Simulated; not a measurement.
# Collinear magnetic orders of MnSb

Does MnSb prefer parallel or opposed moments?

Method: PBE; plane-wave spin-polarised DFT, collinear, PAW, self-consistent single point; PAW set soft_1.

The database entry behind the starting cell differs from later determinations by our own check (a about 0.5 % long), so it need not match the best structure at ambient conditions.

## 1. Set-up

The structure is hexagonal, space group P6_3/mmc (No. 194). The conventional cell has a = 4.150 Å, b = 4.150 Å, c = 5.780 Å, α = 90.00°, β = 90.00°, γ = 120.00°. Mn has 6 Sb at 2.80 Å and 2 Mn at 2.89 Å nearest. Nearest to Sb lie 6 Mn at 2.80 Å. Farther neighbours are not listed.

As a file:

```cif
data_structure
_symmetry_space_group_name_H-M 'P 1'
_symmetry_Int_Tables_number 1
_cell_length_a 4.1500
_cell_length_b 4.1500
_cell_length_c 5.7800
_cell_angle_alpha 90.000
_cell_angle_beta 90.000
_cell_angle_gamma 120.000
_cell_volume 86.21
loop_
_atom_site_label
_atom_site_type_symbol
_atom_site_fract_x
_atom_site_fract_y
_atom_site_fract_z
_atom_site_occupancy
Mn1 Mn 0.00000 0.00000 0.00000 1
Mn2 Mn 0.00000 0.00000 0.50000 1
Sb3 Sb 0.33333 0.66667 0.25000 1
Sb4 Sb 0.66667 0.33333 0.75000 1
```

## 2. Order 1, typed as ferro ++

The first start has every moment pointing the same way.

Input file input.yaml:

```yaml
crystal:
  lattice:
    - [4.15, 0.0, 0.0]
    - [-2.075, 3.5940054257, 0.0]
    - [0.0, 0.0, 5.78]
  atoms:
    - { symbol: Mn, position: [0.0, 0.0, 0.0], spin: 3.5 }
    - { symbol: Mn, position: [0.0, 0.0, 0.5], spin: 3.5 }
    - { symbol: Sb, position: [0.3333333333, 0.6666666667, 0.25] }
    - { symbol: Sb, position: [0.6666666667, 0.3333333333, 0.75] }
magnetization:
  spin_polarized: true
kpoints:
  mp_grid: { grid: [8, 8, 8] }
hamiltonian:
  xc: pbe
  pseudopotentials: { kind: paw, paw: { folder: soft_1 } }
scf:
  occupations: { method: fermi_dirac, width: 0.05 }
  lower_state_search: "off"
checkpoint:
  write: ground.run
  compress: false
  write_wavefunctions: false
  write_every: 100000
```

On the command line:

```console
> dft run input.yaml --threads 4 --pin off --max-ram 8192MiB --backend cpu --events-out ev --progress --plain --runs-dir out
```

Numbers of over 12 decimals in the logs are rounded to 6 here.

The program printed:

```text
Engine: dft, aarch64-unknown-linux-gnu
Pseudopotentials: kind: paw
Pseudopotential: Mn, paw, valence charge 15, recommended cutoff 420 eV (normal), soft_1/Mn.paw
Pseudopotential: Sb, paw, valence charge 15, recommended cutoff 420 eV (normal), soft_1/Sb.paw
Functional definition: PBE
  parameter kappa = 0.804
  parameter beta = 0.066725
  exchange = pbe_x(kappa = kappa, mu = beta*pi^2/3)
  correlation = pbe_c(beta = beta)
Crystal: 4 atoms, lattice volume = 86.209 Å³
Basis set: ecut = 420 eV, 1657 PW (Γ)
Bands: 41, of which v1, the nominal top of the filled ones, is band 30 counted from 1 (29 counted from 0)
Symmetry: 24 space group operations
Space group: P63/mmc (ITA 194), of the structure as read, at distance tolerance 4.4e-5 Å
Magnetic group: BNS 194.263 (UNI 1493), of the structure as read, at distance tolerance 4.4e-5 Å
k-points: 50 of 512
Non-local potential: Mn, projectors of the file, l = 0: 3, l = 1: 2, l = 2: 3, l = 3: 1
Non-local potential: Sb, projectors of the file, l = 0: 2, l = 1: 2, l = 2: 2, l = 3: 1
PAW form: soft (Blöchl's): semilocal exchange-correlation on the pseudo side does not see the compensation charge
PAW one-centre angular grid: Mn, 590 points (default); XC on 64 Gauss nodes
PAW one-centre angular grid: Sb, 590 points (default); XC on 64 Gauss nodes
Initial density: superposition of atomic densities (chi_scale 0.1, normalization cell)
Starting moments: Σ|m| = 7 μB on 2 of 4 sites
Initial wavefunctions: pseudopotential atomic-orbital guess
Functional: x = pbe(κ = 0.804, μ = 0.219515), c = pbe(β = 0.066725)
SCF iter   1: F=—  HF=-20767.527288 eV  |F-HF|=—  |Δ(HF+E_count)|=         —  Δρ=4.53e-2 (↑3.87e-2 ↓4.53e-2)  dr2=7.33e0  dr2_m=7.68e-2  M=6.049 μB ∫|m|=6.779 μB  β_m=0.30  ethr=3.10e-3  ⟨swp⟩=6.7  Hψ=16470  notcnv=0  defer=6
preconditioner: auto → Kerker (q_TF=auto, 2.568 Å⁻¹)  [metal: Δε(μ)=0.013 eV  Ē_g=7.327 eV  σ=0.050 eV  W_gap=0.06  n_scr=22 (ndim 8)  ℏωp=19.6 eV  f_vac=0.000  D(μ)=3.05/eV (n_scr^D=22)]
spin=Collinear: Kerker preconditioning applied to the charge; magnetization (m = ρ↑ − ρ↓) channel mixes plain (no charge-response kernel on spin).
SCF iter   2: F=—  HF=-20766.907136 eV  |F-HF|=—  |Δ(HF+E_count)|=   6.20e-1  Δρ=1.29e-2 (↑1.05e-2 ↓1.29e-2)  dr2=4.98e-1  dr2_m=3.54e-2  M=6.466 μB ∫|m|=7.185 μB  β_m=0.30  ethr=3.10e-3  ⟨swp⟩=2.4  Hψ=6656  notcnv=0  defer=279
Mixer restart at iter 2: flushing history
spin-set hold released at iteration 2 (the charge has settled, or the pull on large starting moments outlasts its swing): the magnetisation degrees of freedom join the quasi-Newton model from the next iteration; the mixer history was flushed
SCF iter   3: F=—  HF=-20766.856760 eV  |F-HF|=—  |Δ(HF+E_count)|=   5.04e-2  Δρ=9.77e-3 (↑9.50e-3 ↓9.77e-3)  dr2=4.13e-1  dr2_m=2.49e-2  M=6.478 μB ∫|m|=7.234 μB  β_m=0.62  ethr=8.31e-4  ⟨swp⟩=2.0  Hψ=5080  notcnv=0  defer=273
SCF iter   4: F=—  HF=-20766.841681 eV  |F-HF|=—  |Δ(HF+E_count)|=   1.51e-2  Δρ=1.24e-2 (↑7.09e-3 ↓1.24e-2)  dr2=2.37e-1  dr2_m=9.95e-3  M=6.651 μB ∫|m|=7.451 μB  β_m=0.54  ethr=6.89e-4  ⟨swp⟩=2.3  Hψ=5634  notcnv=0  defer=273
SCF iter   5: F=—  HF=-20766.811253 eV  |F-HF|=—  |Δ(HF+E_count)|=   3.04e-2  Δρ=5.04e-3 (↑2.26e-3 ↓5.04e-3)  dr2=2.18e-2  dr2_m=7.85e-3  M=6.665 μB ∫|m|=7.514 μB  β_m=0.77  ethr=3.95e-4  ⟨swp⟩=2.1  Hψ=6320  notcnv=0  defer=277
SCF iter   6: F=—  HF=-20766.813314 eV  |F-HF|=—  |Δ(HF+E_count)|=   2.06e-3  Δρ=1.50e-3 (↑1.50e-3 ↓1.42e-3)  dr2=7.01e-3  dr2_m=1.88e-5  M=6.702 μB ∫|m|=7.581 μB  β_m=0.86  ethr=3.64e-5  ⟨swp⟩=2.0  Hψ=5903  notcnv=0  defer=281
SCF iter   7: F=—  HF=-20766.813399 eV  |F-HF|=—  |Δ(HF+E_count)|=   8.48e-5  Δρ=6.71e-4 (↑5.98e-4 ↓6.71e-4)  dr2=1.52e-3  dr2_m=4.61e-6  M=6.705 μB ∫|m|=7.584 μB  β_m=0.93  ethr=1.17e-5  ⟨swp⟩=1.8  Hψ=4447  notcnv=0  defer=281
SCF iter   8: F=—  HF=-20766.813360 eV  |F-HF|=—  |Δ(HF+E_count)|=   3.97e-5  Δρ=2.06e-4 (↑2.06e-4 ↓2.05e-4)  dr2=1.50e-4  dr2_m=7.90e-7  M=6.710 μB ∫|m|=7.587 μB  β_m=0.96  ethr=2.53e-6  ⟨swp⟩=1.9  Hψ=4464  notcnv=0  defer=281
SCF iter   9: F=—  HF=-20766.813369 eV  |F-HF|=—  |Δ(HF+E_count)|=   9.54e-6  Δρ=4.76e-5 (↑4.76e-5 ↓2.95e-5)  dr2=4.99e-6  dr2_m=3.80e-7  M=6.708 μB ∫|m|=7.586 μB  β_m=0.98  ethr=2.50e-7  ⟨swp⟩=2.2  Hψ=4801  notcnv=0  defer=281
SCF iter  10: F=—  HF=-20766.813375 eV  |F-HF|=—  |Δ(HF+E_count)|=   5.79e-6  Δρ=1.71e-5 (↑6.65e-6 ↓1.71e-5)  dr2=5.31e-7  dr2_m=5.91e-8  M=6.708 μB ∫|m|=7.586 μB  β_m=0.99  ethr=8.31e-9  ⟨swp⟩=2.0  Hψ=5047  notcnv=0  defer=281
SCF iter  11: F=-20766.813375 eV  HF=-20766.813375 eV  |F-HF|=7.64e-11  |Δ(HF+E_count)|=   9.38e-8  Δρ=1.86e-6 (↑1.86e-6 ↓1.82e-6)  dr2=9.63e-9  dr2_m=7.18e-10  M=6.708 μB ∫|m|=7.586 μB  ethr=1.67e-10  ⟨swp⟩=3.0  Hψ=8355  notcnv=0
SCF 1 converged in 11 iterations: F = -20766.813375 eV  dr2 = 9.63e-9
  greatest PAW one-centre occupation: 1.000 electrons in one spin orbital (limit 2), on the Mn atom at site 1 (counted from 0), in its partial waves of l = 0
SCF converged after 11 iterations
Magnetization: 6.7078 μB (33.3539 up, 26.6461 down)
Absolute magnetization: 7.5927 μB (∫|ρ↑−ρ↓|, with the PAW one-centre terms)
Spin contamination: 0.3307 ħ² per cell (⟨S²⟩ above its minimum at these occupations)
Per-site moments (μB) at R_I (Å): [(3.436076, 1.154179), (3.436076, 1.154179), (-0.126046, 1.154179), (-0.126046, 1.154179)]
Free energy (F): -20766.813375 eV
Harris-Foulkes:  -20766.813375 eV  (|F-HF|=7.64e-11)
Internal energy: -20766.795735 eV  (E = F + TS)
E sigma→0 (E₀):  -20766.804555 eV
Entropy (-TS):   -0.017640 eV (-4.410 meV/atom)
Fermi energy:    12.185186 eV
--- Per-component energies (eV) ---
  E_band       = -830.337192
  E_kinetic    = 957.242514
  E_local      = -7842.743204  (includes V_loc(G=0)·N_el)
  E_nonlocal   = 1709.488827
  E_hartree    = 3116.222303
  E_xc         = -411.894342
  E_vxc        = -455.442886  (∫ρ·V_xc dr)
  E_paw        = -11752.937622  (= ΣΔE_a)
  E_vpaw       = -1431.331155  (= ΣTr[D̂ρ^β])
  E_aug_tail   = 0.000489  (compensation charges beyond the density's cutoff)
  E_ewald      = -6542.174698
  E_smearing   = -0.017640  (= −TS)
  E_closure    = 0.000000  (closes the sum)
  Σ components = -20766.813375   (vs F -20766.813375, Δ=0.00e0)
```

The job ended after 5.2 s (4 threads of Arm Neoverse V1, shared host; peak memory 0.53 GiB; 20 s of CPU time).

Site moment by atom:

```
atom  site moment (μB)
 Mn1              3.44
 Mn2              3.44
 Sb3             -0.13
 Sb4             -0.13
```

The run ends ferromagnetic, with moments up to 3.44 μB.

## 3. Start 2: antiferro +−

Opposed moments come next; the k mesh has the same density, so that energies compare.

Changes to input.yaml since step 2:

```diff
@@ -7,3 +7,3 @@
     - { symbol: Mn, position: [0.0, 0.0, 0.0], spin: 3.5 }
-    - { symbol: Mn, position: [0.0, 0.0, 0.5], spin: 3.5 }
+    - { symbol: Mn, position: [0.0, 0.0, 0.5], spin: -3.5 }
     - { symbol: Sb, position: [0.3333333333, 0.6666666667, 0.25] }
```

The program printed:

```text
[...]
Crystal: 4 atoms, lattice volume = 86.209 Å³
Basis set: ecut = 420 eV, 1657 PW (Γ)
Bands: 41, of which v1, the nominal top of the filled ones, is band 30 counted from 1 (29 counted from 0)
Symmetry: 12 space group operations
[...]
k-points: 65 of 512
[...]
Starting moments: Σ|m| = 7 μB on 2 of 4 sites
Starting magnetic order: altermagnet, g-wave, bulk spin-momentum locking; spin-degenerate planes through Γ normal to [0 0 1], [1 -1 0], [1 2 0], [2 1 0] of the run's lattice
[...]
SCF iter   1: F=—  HF=-20767.288657 eV  |F-HF|=—  |Δ(HF+E_count)|=         —  Δρ=4.24e-2 (↑4.24e-2 ↓4.24e-2)  dr2=7.39e0  dr2_m=7.02e-2  M=0.000 μB ∫|m|=6.629 μB  β_m=0.30  ethr=3.10e-3  ⟨swp⟩=6.1  Hψ=21484  notcnv=0  defer=7
[...]
SCF iter  13: F=-20766.591255 eV  HF=-20766.591255 eV  |F-HF|=1.61e-9  |Δ(HF+E_count)|=   2.37e-8  Δρ=1.07e-6 (↑8.50e-7 ↓1.07e-6)  dr2=3.91e-9  dr2_m=5.00e-11  M=-0.000 μB ∫|m|=7.295 μB  ethr=1.67e-10  ⟨swp⟩=2.0  Hψ=9747  notcnv=0
SCF 1 converged in 13 iterations: F = -20766.591255 eV  dr2 = 3.91e-9
[...]
SCF converged after 13 iterations
Magnetization: -0.0000 μB (30.0000 up, 30.0000 down)
Absolute magnetization: 7.3008 μB (∫|ρ↑−ρ↓|, with the PAW one-centre terms)
[...]
Per-site moments (μB) at R_I (Å): [(3.372924, 1.154179), (-3.372929, 1.154179), (3.5789954639217095e-7, 1.154179), (3.5789954627801574e-7, 1.154179)]
Free energy (F): -20766.591255 eV
[...]
Internal energy: -20766.558336 eV  (E = F + TS)
E sigma→0 (E₀):  -20766.574796 eV
Entropy (-TS):   -0.032919 eV (-8.230 meV/atom)
Fermi energy:    12.125030 eV
[...]
```

The job ended after 7.2 s (4 threads; peak memory 0.6 GiB; 28 s of CPU time).

Site moment by atom:

```
atom  site moment (μB)
 Mn1              3.37
 Mn2             -3.37
 Sb3              0.00
 Sb4              0.00
```

The run ends antiferromagnetic, with moments up to 3.37 μB, 55.5 meV an atom above the first run in free energy.

## 4. Order 3, typed as antiferro q=(0,1/2,0) +−−+

Wavevectors q are in fractions of the reciprocal vectors of the first cell as typed.

This order needs a doubled cell of 8 atoms.

input.yaml, the sections that differ from step 3:

```yaml
crystal:
  lattice:
    - [4.15, 0.0, 0.0]
    - [-4.15, 7.1880108514, 0.0]
    - [0.0, 0.0, 5.78]
  atoms:
    - { symbol: Mn, position: [0.0, 0.0, 0.0], spin: 3.5 }
    - { symbol: Mn, position: [0.0, 0.5, 0.0], spin: -3.5 }
    - { symbol: Mn, position: [0.0, 0.0, 0.5], spin: -3.5 }
    - { symbol: Mn, position: [0.0, 0.5, 0.5], spin: 3.5 }
    - { symbol: Sb, position: [0.3333333333, 0.3333333334, 0.25] }
    - { symbol: Sb, position: [0.3333333333, 0.8333333333, 0.25] }
    - { symbol: Sb, position: [0.6666666667, 0.1666666666, 0.75] }
    - { symbol: Sb, position: [0.6666666667, 0.6666666666, 0.75] }
kpoints:
  mp_grid: { grid: [8, 4, 8] }
# magnetization, hamiltonian, scf, checkpoint: as in step 3
```

The program printed:

```text
[...]
Crystal: 8 atoms, lattice volume = 172.419 Å³
Basis set: ecut = 420 eV, 3343 PW (Γ)
Bands: 81, of which v1, the nominal top of the filled ones, is band 60 counted from 1 (59 counted from 0)
Symmetry: 8 space group operations
[...]
k-points: 65 of 256
[...]
Starting moments: Σ|m| = 14 μB on 4 of 8 sites
[...]
Per-site moments (μB) at R_I (Å): [(3.413312, 1.154179), (-3.413312, 1.154179), (-3.413312, 1.154179), (3.413312, 1.154179), (6.197293397528937e-17, 1.154179), (-2.5066940178066564e-16, 1.154179), (1.3876830263537365e-16, 1.154179), (-7.464711443483507e-17, 1.154179)]
Free energy (F): -41533.248027 eV
[...]
Internal energy: -41533.203412 eV  (E = F + TS)
E sigma→0 (E₀):  -41533.225720 eV
Entropy (-TS):   -0.044615 eV (-5.577 meV/atom)
Fermi energy:    12.185526 eV
[...]
[key lines of the parts left out:]
SCF converged after 11 iterations
Magnetization: 0.0000 μB (60.0000 up, 60.0000 down)
```

It took 16 s on 4 threads; peak memory 1.3 GiB.

Site moment by atom:

```
atom  site moment (μB)
 Mn1              3.41
 Mn2             -3.41
 Mn3             -3.41
 Mn4              3.41
 Sb5              0.00
 Sb6              0.00
 Sb7              0.00
 Sb8              0.00
```

The run ends antiferromagnetic, with moments up to 3.41 μB, 47.3 meV an atom above the first run in free energy.

## 5. Start 4: antiferro q=(0,1/2,1/2) +−+−

A self-consistent run from these starting moments shows which magnetic state they lead to.

This order needs a doubled cell of 8 atoms.

This run holds the same structure in another cell (c 5.780 → 7.116 Å, α 90.0 → 54.3°, β 90.0 → 107.0°).

input.yaml, the sections that differ from step 4:

```yaml
crystal:
  lattice:
    - [4.15, 0.0, 0.0]
    - [-4.15, 7.1880108514, 0.0]
    - [-2.075, 3.5940054257, 5.78]
  atoms:
    - { symbol: Mn, position: [0.0, 0.0, 0.0], spin: 3.5 }
    - { symbol: Mn, position: [0.0, 0.5, 0.0], spin: -3.5 }
    - { symbol: Mn, position: [0.0, 0.75, 0.5], spin: 3.5 }
    - { symbol: Mn, position: [0.0, 0.25, 0.5], spin: -3.5 }
    - { symbol: Sb, position: [0.3333333333, 0.2083333333, 0.25] }
    - { symbol: Sb, position: [0.3333333333, 0.7083333333, 0.25] }
    - { symbol: Sb, position: [0.6666666667, 0.7916666666, 0.75] }
    - { symbol: Sb, position: [0.6666666667, 0.2916666666, 0.75] }
# magnetization, kpoints, hamiltonian, scf, checkpoint: as in step 4
```

The program printed:

```text
[...]
Crystal: 8 atoms, lattice volume = 172.419 Å³
Basis set: ecut = 420 eV, 3353 PW (Γ)
Bands: 81, of which v1, the nominal top of the filled ones, is band 60 counted from 1 (59 counted from 0)
Symmetry: 4 space group operations
[...]
k-points: 55 of 256 (time reversal used)
[...]
Starting moments: Σ|m| = 14 μB on 4 of 8 sites
[...]
Per-site moments (μB) at R_I (Å): [(3.342321, 1.154179), (-3.342321, 1.154179), (3.342321, 1.154179), (-3.342321, 1.154179), (0.037818, 1.154179), (-0.037818, 1.154179), (-5.4606242110904416e-17, 1.154179), (1.6046836691918767e-16, 1.154179)]
Free energy (F): -41533.183888 eV
[...]
Internal energy: -41533.133433 eV  (E = F + TS)
E sigma→0 (E₀):  -41533.158661 eV
Entropy (-TS):   -0.050455 eV (-6.307 meV/atom)
Fermi energy:    12.102128 eV
[...]
[key lines of the parts left out:]
SCF converged after 11 iterations
Magnetization: 0.0000 μB (60.0000 up, 60.0000 down)
```

It took 19 s on 4 threads; peak memory 1.1 GiB; 73 s of CPU time.

The run ends antiferromagnetic, with moments up to 3.34 μB, 55.4 meV an atom above the first run in free energy.

[end of part 1 of 2]

[Logs and program files are shortened in this print: banners, set-up blocks, solver, clock and traceback lines can be left out without a mark of their own.]

[Logs are printed without paths, hosts, clocks, repeated set-up lines and the standing remarks that a program may print on its own settings, such as how far it seeks lower states.]

[Hosts, paths, dates, database ids (printed as entryN), source tags and the programs' standing remarks are cut or masked in the printed files.]

[Where a cell is said to come from a database of computed structures, the database is the Materials Project.]
